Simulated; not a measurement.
**Charge state +1 of Hf_Si in SiC (P6_3mc)**

How does the lattice of SiC (P6_3mc) respond to Hf_Si at charge +1, and which states lie at the filling edge? The model is a cell of 108 host atoms with 1 Si taken out and 1 Hf put in.

Main program and level: unnamed code; plane-wave PAW DFT, r2SCAN; relaxation and single points of a defect supercell at fixed charge in a uniform background.

### 1. Set-up

The cell holds 108 atoms: 53 Si, 54 C and 1 Hf. Cell: a = 9.236 Å, b = 9.236 Å, c = 15.108 Å, α = 90.0°, β = 90.0°, γ = 120.0°. It derives from SiC (space group P6_3mc). Nearest the centre at fractional (0.667, 0.667, 0.500): Hf101 at 0.00 Å, C71 at 1.89 Å, C107 at 1.89 Å, C59 at 1.89 Å, C104 at 1.89 Å, Si77 at 3.08 Å, Si53 at 3.08 Å, Si5 at 3.08 Å. The cell carries charge +1.

Known beforehand: the electronic dielectric constant, (7.09, 7.09, 7.35), and the static one, (10.43, 10.43, 10.95), computed on the host (DFPT, PBEsol, on the r2SCAN cell), and a cell off the functional's own equilibrium shifts the ionic part.

The cell's shortest repeat is 9.2 Å.

The run is spin-polarised, with the moment locked to 1 μB.

### 2. Relaxation, r2SCAN

Each atom starts 0.05 Å or so off its site in a random direction: a symmetric start keeps its symmetry, and would miss off-centre moves and Jahn–Teller distortions. Forces are taken at one point at (¼, ¼, ¼). The cell holds 1 electron fewer than the neutral one, with a uniform background that keeps it neutral on the whole. The electron count is odd, so at least one spin is unpaired; this run locks the moment at 1 μB.

The input, qp1_M1.relax/input.yaml:

```yaml
crystal:
  lattice:
    - [9.23599493, 0.0, 0.0]
    - [-4.61799746, 7.99860624, 0.0]
    - [0.0, 0.0, 15.1078644]
  atoms:
    - { symbol: Si, position: [0.11111111, 0.22222222, 0.8329854] }
    - { symbol: Si, position: [0.22222222, 0.11111111, 0.3329854] }
[... 2 atom lines left out ...]
    - { symbol: Si, position: [0.0, 0.0, 0.49972248] }
[... 2 atom lines left out ...]
    - { symbol: C, position: [0.0, 0.0, 0.37436694] }
[... 2 atom lines left out ...]
    - { symbol: C, position: [0.22222222, 0.11111111, 0.54152848] }
[... 2 atom lines left out ...]
    - { symbol: Si, position: [0.22222222, 0.44444444, 0.3329854] }
    - { symbol: Si, position: [0.22222222, 0.44444444, 0.66650102] }
[... 7 atom lines left out ...]
    - { symbol: C, position: [0.22222222, 0.44444444, 0.54152848] }
[... 5 atom lines left out ...]
    - { symbol: Si, position: [0.0, 0.66666667, 0.49972248] }
[... 2 atom lines left out ...]
    - { symbol: C, position: [0.0, 0.66666667, 0.37436694] }
    - { symbol: C, position: [0.11111111, 0.88888889, 0.70799668] }
[... 1 atom line left out ...]
    - { symbol: C, position: [0.22222222, 0.77777778, 0.54152848] }
[... 5 atom lines left out ...]
    - { symbol: Si, position: [0.33333333, 0.0, 0.49972248] }
[... 3 atom lines left out ...]
    - { symbol: C, position: [0.44444444, 0.22222222, 0.70799668] }
[... 1 atom line left out ...]
    - { symbol: C, position: [0.55555556, 0.11111111, 0.54152848] }
[... 2 atom lines left out ...]
    - { symbol: Si, position: [0.55555556, 0.44444444, 0.3329854] }
    - { symbol: Si, position: [0.55555556, 0.44444444, 0.66650102] }
[... 1 atom line left out ...]
    - { symbol: Si, position: [0.33333333, 0.33333333, 0.49972248] }
[... 2 atom lines left out ...]
    - { symbol: C, position: [0.33333333, 0.33333333, 0.37436694] }
    - { symbol: C, position: [0.44444444, 0.55555556, 0.70799668] }
    - { symbol: C, position: [0.55555556, 0.44444444, 0.20799668] }
    - { symbol: C, position: [0.55555556, 0.44444444, 0.54152848] }
[... 2 atom lines left out ...]
    - { symbol: Si, position: [0.55555556, 0.77777778, 0.3329854] }
    - { symbol: Si, position: [0.55555556, 0.77777778, 0.66650102] }
[... 1 atom line left out ...]
    - { symbol: Si, position: [0.33333333, 0.66666667, 0.49972248] }
[... 2 atom lines left out ...]
    - { symbol: C, position: [0.33333333, 0.66666667, 0.37436694] }
    - { symbol: C, position: [0.44444444, 0.88888889, 0.70799668] }
    - { symbol: C, position: [0.55555556, 0.77777778, 0.20799668] }
    - { symbol: C, position: [0.55555556, 0.77777778, 0.54152848] }
[... 2 atom lines left out ...]
    - { symbol: Si, position: [0.88888889, 0.11111111, 0.3329854] }
    - { symbol: Si, position: [0.88888889, 0.11111111, 0.66650102] }
[... 1 atom line left out ...]
    - { symbol: Si, position: [0.66666667, 0.0, 0.49972248] }
[... 2 atom lines left out ...]
    - { symbol: C, position: [0.66666667, 0.0, 0.37436694] }
[... 2 atom lines left out ...]
    - { symbol: C, position: [0.88888889, 0.11111111, 0.54152848] }
[... 2 atom lines left out ...]
    - { symbol: Si, position: [0.88888889, 0.44444444, 0.3329854] }
    - { symbol: Si, position: [0.88888889, 0.44444444, 0.66650102] }
[... 1 atom line left out ...]
    - { symbol: Si, position: [0.66666667, 0.33333333, 0.49972248] }
[... 2 atom lines left out ...]
    - { symbol: C, position: [0.66666667, 0.33333333, 0.37436694] }
    - { symbol: C, position: [0.77777778, 0.55555556, 0.70799668] }
[... 1 atom line left out ...]
    - { symbol: C, position: [0.88888889, 0.44444444, 0.54152848] }
[... 2 atom lines left out ...]
    - { symbol: Si, position: [0.88888889, 0.77777778, 0.3329854] }
    - { symbol: Si, position: [0.88888889, 0.77777778, 0.66650102] }
[... 1 atom line left out ...]
    - { symbol: Hf, position: [0.66666667, 0.66666667, 0.49972248] }
[... 2 atom lines left out ...]
    - { symbol: C, position: [0.66666667, 0.66666667, 0.37436694] }
    - { symbol: C, position: [0.77777778, 0.88888889, 0.70799668] }
    - { symbol: C, position: [0.88888889, 0.77777778, 0.20799668] }
    - { symbol: C, position: [0.88888889, 0.77777778, 0.54152848] }
    - { symbol: C, position: [0.77777778, 0.88888889, 0.04152848] }
  host:
    repeats: [3, 3, 1]
    atoms:
      - { symbol: Si, position: [0.33333333, 0.66666667, 0.8329854] }
      - { symbol: Si, position: [0.66666667, 0.33333333, 0.3329854] }
      # ... 10 more atoms of the perfect host
total_charge: 1
basis:
  ecutwfc: 500
  xc_grid: 2
hamiltonian:
  xc: r2scan
  pseudopotentials: { kind: paw, paw: { folder: soft_1 } }
kpoints:
  mp_grid: { grid: [1, 1, 1], shift: [0.25, 0.25, 0.25] }
magnetization:
  spin_polarized: true
  initial_magnetization: 1
  spin_locking: { lock_magnetization: hard }
scf:
  occupations: { method: fixed }
  max_iter: 60
output:
  forces: true
  charged_corrections:
    epsilon: [7.09, 7.09, 7.35]
    static_epsilon: [10.43, 10.43, 10.95]
    defect_position: [0.666667, 0.666667, 0.499722]
relax:
  f_tol: 0.02
  max_steps: 80
  random_displacement: { amplitude: 0.05, seed: 7053 }
checkpoint:
  write: "../qp1_M1.relax.run"
  compress: false
  write_wavefunctions: true
  write_every: 100000
```

Started as:

```sh
> dft run input.yaml --threads 4 --pin off --max-ram 15073MiB --backend cpu --events-out ev --progress --plain --runs-dir out
```

Numbers of over 12 decimals in the logs are rounded to 6 here.

Log:

```text
[... repeated set-up lines and file paths are left out, and long positions are rounded to six places ...]
Warning: This run holds its total moment fixed (magnetization.spin_locking.lock_magnetization: hard) and mixes its density by anderson or broyden (scf.mixing.algorithm, typed or taken by auto). [...]
Engine: dft, aarch64-unknown-linux-gnu
Pseudopotentials: kind: paw
Pseudopotential: Si, paw, valence charge 4, recommended cutoff 500 eV (meta_gga), soft_1/Si.paw
Pseudopotential: C, paw, valence charge 4, recommended cutoff 500 eV (meta_gga), soft_1/C.paw
Pseudopotential: Hf, paw, valence charge 26, recommended cutoff 500 eV (meta_gga), soft_1/Hf.paw
Functional definition: r2SCAN
  parameter k0 = 0.174
  parameter k1 = 0.065
  parameter a1 = 4.9479
  exchange = r2scan_x(k0 = k0, k1 = k1, a1 = a1)
  correlation = r2scan_c
Crystal: 108 atoms, lattice volume = 1116.095 Å³
Basis set: ecut = 500 eV, 28399 PW (Γ), exchange–correlation on 144×144×240 points (8 copies of the dense FFT grid, shifted against one another)
Bands: 335, of which v1, the nominal top of the filled ones, is band 227 counted from 1 (226 counted from 0)
Symmetry: 1 space group operations
k-points: 1
Non-local potential: Si, projectors of the file, l = 0: 2, l = 1: 2, l = 2: 1
Non-local potential: C, projectors of the file, l = 0: 2, l = 1: 2, l = 2: 1
Non-local potential: Hf, projectors of the file, l = 0: 3, l = 1: 2, l = 2: 2, l = 3: 3
PAW form: soft (Blöchl's): semilocal exchange-correlation on the pseudo side does not see the compensation charge
PAW frozen core: Si, regenerated for the run's functional (the file was generated under x = pbe(κ = 0.804, μ = 0.219515), c = pbe(β = 0.066725))
PAW frozen core: C, regenerated for the run's functional (the file was generated under x = pbe(κ = 0.804, μ = 0.219515), c = pbe(β = 0.066725))
PAW frozen core: Hf, regenerated for the run's functional (the file was generated under x = pbe(κ = 0.804, μ = 0.219515), c = pbe(β = 0.066725))
PAW one-centre angular grid: Si, 302 points (default); XC on 160 Gauss nodes
PAW one-centre angular grid: C, 302 points (default); XC on 219 of its mesh's 2255 points in the sphere
PAW one-centre angular grid: Hf, 974 points (default); XC on 224 Gauss nodes
Initial density: superposition of atomic densities (chi_scale 0.1, normalization cell, long waves kept (reshape's long-wave potential 0.89 eV rms))
Starting moments: Σ|m| = 1 μB on 108 of 108 sites
Initial wavefunctions: pseudopotential atomic-orbital guess
Functional: x = r2scan, c = r2scan; τ floored in thin density (d = 2e-4 eV/Å³)
SCF iter   1: F=—  HF=-63325.840514 eV  |F-HF|=—  |Δ(HF+E_count)|=         —  Δρ=7.49e-2 (↑7.49e-2 ↓7.40e-2)  dr2=4.79e2  dr2_τ=8.28e0  dr2_m=2.92e-2  M=1.000 μB ∫|m|=1.004 μB  β_m=1.20  ethr=3.10e-3  ⟨swp⟩=5.0  Hψ=2250  notcnv=0  defer=212
preconditioner: auto → Resta (q_TF=auto, 2.348 Å⁻¹)  ε∞=3.8  [insulator: Δε(μ)=0.044 eV  Ē_g=13.956 eV  n_scr=244 (ndim 8)  ℏωp=23.4 eV  f_vac=0.000  ε∞_Penn≈3.8]
spin=Collinear: Resta preconditioning applied to the charge; magnetization (m = ρ↑ − ρ↓) channel mixes plain (no charge-response kernel on spin).
SCF iter   2: F=—  HF=-63251.548594 eV  |F-HF|=—  |Δ(HF+E_count)|=    7.43e1  Δρ=4.42e-2 (↑4.42e-2 ↓4.37e-2)  dr2=1.07e2  dr2_τ=9.61e-1  dr2_m=3.90e-2  M=1.000 μB ∫|m|=1.205 μB  β_m=1.20  ethr=3.10e-3  ⟨swp⟩=4.0  Hψ=1349  notcnv=0  defer=210  κ⁻¹=1.0e0(r=1)
SCF iter   3: F=—  HF=-63232.836773 eV  |F-HF|=—  |Δ(HF+E_count)|=    1.87e1  Δρ=2.29e-2 (↑2.28e-2 ↓2.29e-2)  dr2=2.44e1  dr2_τ=2.14e-1  dr2_m=1.11e-2  M=1.000 μB ∫|m|=1.261 μB  β_m=1.20  ethr=3.10e-3  ⟨swp⟩=3.0  Hψ=1276  notcnv=0  defer=210  κ⁻¹=1.1e-1(r=2)
SCF iter   4: F=—  HF=-63231.671826 eV  |F-HF|=—  |Δ(HF+E_count)|=    1.16e0  Δρ=1.16e-2 (↑1.12e-2 ↓1.16e-2)  dr2=3.79e0  dr2_τ=2.23e-2  dr2_m=2.27e-2  M=1.000 μB ∫|m|=1.288 μB  β_m=1.20  ethr=3.10e-3  ⟨swp⟩=2.5  Hψ=991  notcnv=0  defer=211  κ⁻¹=5.2e-3(r=3)
SCF iter   5: F=—  HF=-63232.069562 eV  |F-HF|=—  |Δ(HF+E_count)|=   3.98e-1  Δρ=6.35e-3 (↑6.35e-3 ↓6.27e-3)  dr2=1.04e0  dr2_τ=1.11e-2  dr2_m=1.58e-2  M=1.000 μB ∫|m|=1.215 μB  β_m=1.20  ethr=8.36e-4  ⟨swp⟩=2.0  Hψ=1032  notcnv=0  defer=213  κ⁻¹=2.8e-3(r=4)
SCF iter   6: F=—  HF=-63232.326807 eV  |F-HF|=—  |Δ(HF+E_count)|=   2.57e-1  Δρ=3.58e-3 (↑2.20e-3 ↓3.58e-3)  dr2=7.60e-1  dr2_τ=3.99e-3  dr2_m=1.85e-2  M=1.000 μB ∫|m|=1.215 μB  β_m=1.20  ethr=2.30e-4  ⟨swp⟩=2.5  Hψ=922  notcnv=0  defer=213  κ⁻¹=3.3e-4(r=5)
SCF iter   7: F=—  HF=-63232.295727 eV  |F-HF|=—  |Δ(HF+E_count)|=   3.11e-2  Δρ=1.97e-3 (↑1.92e-3 ↓1.97e-3)  dr2=1.26e-1  dr2_τ=1.08e-3  dr2_m=1.18e-3  M=1.000 μB ∫|m|=1.177 μB  β_m=1.20  ethr=1.68e-4  ⟨swp⟩=3.0  Hψ=501  notcnv=0  defer=213  κ⁻¹=3.3e-4(r=6)
SCF iter   8: F=—  HF=-63232.319426 eV  |F-HF|=—  |Δ(HF+E_count)|=   2.37e-2  Δρ=7.05e-4 (↑6.48e-4 ↓7.05e-4)  dr2=2.52e-2  dr2_τ=2.49e-4  dr2_m=5.08e-4  M=1.000 μB ∫|m|=1.188 μB  β_m=1.20  ethr=2.78e-5  ⟨swp⟩=3.5  Hψ=922  notcnv=0  defer=213  κ⁻¹=5.0e-5(r=7)
SCF iter   9: F=—  HF=-63232.319820 eV  |F-HF|=—  |Δ(HF+E_count)|=   3.93e-4  Δρ=4.02e-4 (↑3.87e-4 ↓4.02e-4)  dr2=4.07e-3  dr2_τ=4.46e-5  dr2_m=6.53e-5  M=1.000 μB ∫|m|=1.180 μB  β_m=1.20  ethr=5.57e-6  ⟨swp⟩=4.0  Hψ=924  notcnv=0  defer=213  κ⁻¹=9.4e-6(r=8)
SCF iter  10: F=—  HF=-63232.320109 eV  |F-HF|=—  |Δ(HF+E_count)|=   2.89e-4  Δρ=2.06e-4 (↑1.86e-4 ↓2.06e-4)  dr2=1.20e-3  dr2_τ=8.93e-6  dr2_m=2.26e-5  M=1.000 μB ∫|m|=1.182 μB  β_m=1.20  ethr=8.99e-7  ⟨swp⟩=2.0  Hψ=1121  notcnv=0  defer=213  κ⁻¹=5.6e-6(r=8)
SCF iter  11: F=—  HF=-63232.320471 eV  |F-HF|=—  |Δ(HF+E_count)|=   3.62e-4  Δρ=7.29e-5 (↑6.81e-5 ↓7.29e-5)  dr2=1.64e-4  dr2_τ=2.17e-6  dr2_m=5.65e-6  M=1.000 μB ∫|m|=1.181 μB  β_m=1.20  ethr=2.65e-7  ⟨swp⟩=2.0  Hψ=917  notcnv=0  defer=213  κ⁻¹=7.0e-6(r=8)
SCF iter  12: F=—  HF=-63232.320540 eV  |F-HF|=—  |Δ(HF+E_count)|=   6.86e-5  Δρ=5.31e-5 (↑4.21e-5 ↓5.31e-5)  dr2=1.30e-4  dr2_τ=9.08e-7  dr2_m=2.90e-6  M=1.000 μB ∫|m|=1.181 μB  β_m=1.20  ethr=3.62e-8  ⟨swp⟩=2.5  Hψ=912  notcnv=0  defer=213  κ⁻¹=7.0e-6(r=8)
SCF iter  13: F=—  HF=-63232.320544 eV  |F-HF|=—  |Δ(HF+E_count)|=   4.43e-6  Δρ=2.50e-5 (↑1.89e-5 ↓2.50e-5)  dr2=2.47e-5  dr2_τ=1.87e-7  dr2_m=8.23e-7  M=1.000 μB ∫|m|=1.181 μB  β_m=1.20  ethr=2.87e-8  ⟨swp⟩=2.0  Hψ=864  notcnv=0  defer=213  κ⁻¹=3.6e-6(r=8)
SCF iter  14: F=—  HF=-63232.320544 eV  |F-HF|=—  |Δ(HF+E_count)|=   4.98e-7  Δρ=1.06e-5 (↑1.02e-5 ↓1.06e-5)  dr2=3.35e-6  dr2_τ=2.84e-8  dr2_m=8.83e-8  M=1.000 μB ∫|m|=1.181 μB  β_m=1.20  ethr=2.21e-9  ⟨swp⟩=4.0  Hψ=1608  notcnv=0  κ⁻¹=2.6e-6(r=8)
[...]
SCF iter   5: F=—  HF=-63238.227590 eV  |F-HF|=—  |Δ(HF+E_count)|=   7.78e-6  Δρ=3.96e-5 (↑3.74e-5 ↓3.96e-5)  dr2=5.51e-5  dr2_τ=3.66e-7  dr2_m=4.72e-7  M=1.000 μB ∫|m|=1.190 μB  β_m=1.20  ethr=2.90e-8  ⟨swp⟩=2.0  Hψ=654  notcnv=0  defer=206  κ⁻¹=6.6e-3(r=4)
SCF iter   6: F=—  HF=-63238.227140 eV  |F-HF|=—  |Δ(HF+E_count)|=   4.49e-4  Δρ=2.29e-5 (↑1.38e-5 ↓2.29e-5)  dr2=1.82e-5  dr2_τ=1.76e-7  dr2_m=9.37e-7  M=1.000 μB ∫|m|=1.190 μB  β_m=1.20  ethr=1.22e-8  ⟨swp⟩=2.0  Hψ=917  notcnv=0  defer=206  κ⁻¹=2.6e-4(r=5)
SCF iter   7: F=—  HF=-63238.227141 eV  |F-HF|=—  |Δ(HF+E_count)|=   4.66e-7  Δρ=7.77e-6 (↑7.70e-6 ↓7.77e-6)  dr2=1.41e-6  dr2_τ=1.35e-8  dr2_m=1.05e-8  M=1.000 μB ∫|m|=1.190 μB  β_m=1.20  ethr=4.01e-9  ⟨swp⟩=2.0  Hψ=914  notcnv=0  defer=206  κ⁻¹=9.8e-5(r=6)
SCF iter   8: F=—  HF=-63238.227141 eV  |F-HF|=—  |Δ(HF+E_count)|=   3.53e-7  Δρ=2.48e-6 (↑2.48e-6 ↓2.44e-6)  dr2=1.54e-7  dr2_τ=1.96e-9  dr2_m=4.11e-9  M=1.000 μB ∫|m|=1.190 μB  β_m=1.20  ethr=3.11e-10  ⟨swp⟩=2.0  Hψ=917  notcnv=0  defer=206  κ⁻¹=6.7e-5(r=7)
SCF iter   9: F=—  HF=-63238.227141 eV  |F-HF|=—  |Δ(HF+E_count)|=   4.02e-8  Δρ=1.26e-6 (↑1.20e-6 ↓1.26e-6)  dr2=3.58e-8  dr2_τ=3.66e-10  dr2_m=5.23e-10  M=1.000 μB ∫|m|=1.190 μB  β_m=1.20  ethr=2.21e-11  ⟨swp⟩=4.0  Hψ=1592  notcnv=0  κ⁻¹=1.2e-5(r=8)
SCF iter  10: F=-63238.227141 eV  HF=-63238.227141 eV  |F-HF|=8.50e-9  |Δ(HF+E_count)|=   2.18e-8  Δρ=7.32e-7 (↑7.32e-7 ↓7.09e-7)  dr2=1.13e-8  dr2_τ=1.06e-10  dr2_m=9.58e-11  M=1.000 μB ∫|m|=1.190 μB  ethr=7.90e-12  ⟨swp⟩=3.0  Hψ=1518  notcnv=0
SCF 7 converged in 10 iterations: F = -63238.227141 eV  dr2 = 1.13e-8
relax step   7: F+E_penalty+E_count = -63238.22714107 eV  Δ(F+E_penalty+E_count) = -2.660e-4 eV  max|allowed force component| = 6.510e-3 eV/Å  Δτ_max = 0.0060 Å  (10 SCF iters, accepted)
NSCF: frozen V_eff on 1 k-points
the band table was solved once a step of the walk had ended and its energy, with any forces and stress, was formed, with the checks that follow a solve (3340 applications of the Hamiltonian). They found nothing against the state; [...]
iter 1 solved again at ethr=2.48e-12 eV; its pass at ethr=3.10e-3 eV (dr2=1.12e-8 eV) is discarded
SCF iter   1: F=—  HF=-63238.227141 eV  |F-HF|=—  |Δ(HF+E_count)|=         —  Δρ=7.31e-7 (↑7.31e-7 ↓7.08e-7)  dr2=1.13e-8  dr2_τ=1.06e-10  dr2_m=9.52e-11  M=1.000 μB ∫|m|=1.190 μB  β_m=1.20  ethr=2.48e-12  ⟨swp⟩=3.0  Hψ=2315  notcnv=0
SCF iter   2: F=-63238.227141 eV  HF=-63238.227141 eV  |F-HF|=5.25e-9  |Δ(HF+E_count)|=   4.66e-9  Δρ=5.43e-7 (↑5.43e-7 ↓5.40e-7)  dr2=6.22e-9  dr2_τ=6.04e-11  dr2_m=3.22e-11  M=1.000 μB ∫|m|=1.190 μB  ethr=2.48e-12  ⟨swp⟩=2.0  Hψ=1131  notcnv=0
SCF 8 converged in 2 iterations: F = -63238.227141 eV  dr2 = 6.22e-9
NSCF: frozen V_eff on 1 k-points
the band table was solved once a step of the walk had ended and its energy, with any forces and stress, was formed, with the checks that follow a solve (2133 applications of the Hamiltonian). They found nothing against the state; [...]
SCF converged after 2 iterations
Stability not checked: this state was not tested for a lower state beside it, because the mixer in use, unlike msr1, does not test its closes by its own steps (another_mixer; see scf.mixing.algorithm and scf.lower_state_search)
Magnetization: 1.0000 μB (227.0000 up, 226.0000 down)
Absolute magnetization: 1.1921 μB (∫|ρ↑−ρ↓|, with the PAW one-centre terms)
Spin contamination: 0.0025 ħ² per cell (⟨S²⟩ above its minimum at these occupations)
Per-site moments (μB) at R_I (Å): [(0.000169243, 0.775687), (-0.000205948, 0.775418), (-1.2856217149197394e-5, 0.775854), [... 105 left out ...]
Free energy (F): -63238.227141 eV
Harris-Foulkes:  -63238.227141 eV  (|F-HF|=5.25e-9)
Internal energy: -63238.227141 eV  (E = F + TS)
E sigma→0 (E₀):  -63238.227141 eV
Fermi energy:    9.339071 (↑ 9.339071, ↓ 9.314233) eV
--- Per-component energies (eV) ---
  E_band       = 1227.412000
  E_kinetic    = 7579.205642
  E_local      = -15587.134360  (includes V_loc(G=0)·N_el)
  E_nonlocal   = 2415.567260
  E_hartree    = 6835.398865
  E_xc         = -5672.666770
  E_vxc        = -6585.360094  (∫ρ·V_xc dr)
  E_paw        = -40679.472490  (= ΣΔE_a)
  E_vpaw       = -573.190740  (= ΣTr[D̂ρ^β])
  E_aug_tail   = 0.000868  (compensation charges beyond the density's cutoff)
  E_vtau       = 307.525105  (kinetic-family band-sum trace: ∫τ·v_τ [+ j·A + Jᵃ·Aᵃ] dr)
  E_ewald      = -18124.058966
  E_core_change = -5.067190  (= ΣΔE_core)
  E_smearing   = -0.000000  (= −TS)
  E_closure    = 0.000000  (closes the sum)
  E_deformation_potential = 18.367447  (in the stress; not in F)
  Σ components = -63238.227141   (vs F -63238.227141, Δ=0.00e0)
--- Forces (eV/Å), atoms counted from 1 ---
  atom   1  Si     0.00038283    -0.00042277     0.00167132
  atom   2  Si     0.00048257    -0.00059474    -0.00261253
  [... 2 atoms left out ...]
  atom   5  Si    -0.00240706     0.00607678    -0.00575097
  [... 47 atoms left out ...]
  atom  53  Si    -0.00370059     0.00335956    -0.00709563
  [... 5 atoms left out ...]
  atom  59  C      0.00082260     0.00407134    -0.00057870
  [... 5 atoms left out ...]
  atom  65  Si    -0.00220948    -0.00192782    -0.00683945
  [... 5 atoms left out ...]
  atom  71  C     -0.00176729     0.00287908     0.00114720
  [... 5 atoms left out ...]
  atom  77  Si     0.00101279     0.00089674    -0.00549970
  [... 11 atoms left out ...]
  atom  89  Si     0.00438437    -0.00156396    -0.00637876
  [... 11 atoms left out ...]
  atom 101  Hf     0.00345782    -0.00325071    -0.00553333
  [... 2 atoms left out ...]
  atom 104  C      0.00191031    -0.00131427    -0.00439901
  [... 2 atoms left out ...]
  atom 107  C     -0.00143171    -0.00634007     0.00043793
  [... 1 atom left out ...]
  max |Σ_I F_I| component: 6.25e-2 eV/Å
--- Charged-cell corrections in eV (Makov–Payne, q = +1.000 e, ε = [10.430, 10.430, 10.950]) ---
  F (periodic)     = -63238.227141  (uncorrected; the corrections below are reported, never added to it)
  E_corr1          = +0.166523  (monopole, q²α_M/2ε̄L, of the cell on which ε is isotropic)
  F Makov-Payne    = -63238.060618  (F + E_corr1; no measured alignment; for a localised charge, not one spread in a band: unchecked)
  no potential alignment in this run, which stands beside a crystal: run the host's input off dft write-host-input, and read the two finished runs by dft place-levels (neither reads a slab, a wire or a sheet, whose cell leaves a vacuum)
--- Band table (eV) ---
  k-point 0 ↑: bands = ["-52.8324", "-21.0986", "-21.0604", "-21.0309", [... 327 left out ...] "18.3456", "18.3718", "18.3861", "18.4218"]
  k-point 0 ↓: bands = ["-52.7957", "-21.0308", "-21.0045", "-20.9978", [... 327 left out ...] "18.3531", "18.3798", "18.3944", "18.4318"]
--- Relaxed structure (7 steps of the walk, 7 accepted, 0 SCFs on fresh bases) ---
  F+E_penalty+E_count = -63238.22714107 eV   max|allowed force component| = 6.510e-3 eV/Å
  atoms:
    - { symbol: Si, position: [0.111403, 0.221455, 0.833195] }
    - { symbol: Si, position: [0.221542, 0.110883, 0.332789] }
    [... 2 atoms left out ...]
    - { symbol: Si, position: [0.002595, 0.002339, 0.500708] }
    [... 47 atoms left out ...]
    - { symbol: Si, position: [0.330516, 0.330403, 0.500757] }
    [... 5 atoms left out ...]
    - { symbol: C, position: [0.547167, 0.427168, 0.546551] }
    [... 5 atoms left out ...]
    - { symbol: Si, position: [0.329774, 0.667522, 0.500552] }
    [... 5 atoms left out ...]
    - { symbol: C, position: [0.545396, 0.787040, 0.546466] }
    [... 5 atoms left out ...]
    - { symbol: Si, position: [0.665090, 0.002942, 0.500581] }
    [... 11 atoms left out ...]
    - { symbol: Si, position: [0.665314, 0.330827, 0.500748] }
    [... 11 atoms left out ...]
    - { symbol: Hf, position: [0.665184, 0.668036, 0.493402] }
    [... 2 atoms left out ...]
    - { symbol: C, position: [0.665449, 0.667172, 0.354301] }
    [... 2 atoms left out ...]
    - { symbol: C, position: [0.906015, 0.785860, 0.546537] }
    [... 1 atom left out ...]
```

It took 12 min on 4 threads of Arm Neoverse V1, shared host; peak memory 5.5 GiB.

[end of part 1 of 2]

[Logs are printed without paths, hosts, clocks, repeated set-up lines and the standing remarks that a program may print on its own settings, such as how far it seeks lower states.]

[Hosts, paths, dates, database ids (printed as entryN), source tags and the programs' standing remarks are cut or masked in the printed files.]

[A defect's name tells the site on which it was built; relaxed atoms can leave that site.]

[For some hosts the program warned that the k-mesh of the response run may be too coarse for force constants and the static dielectric constant; such warnings are not shown here.]
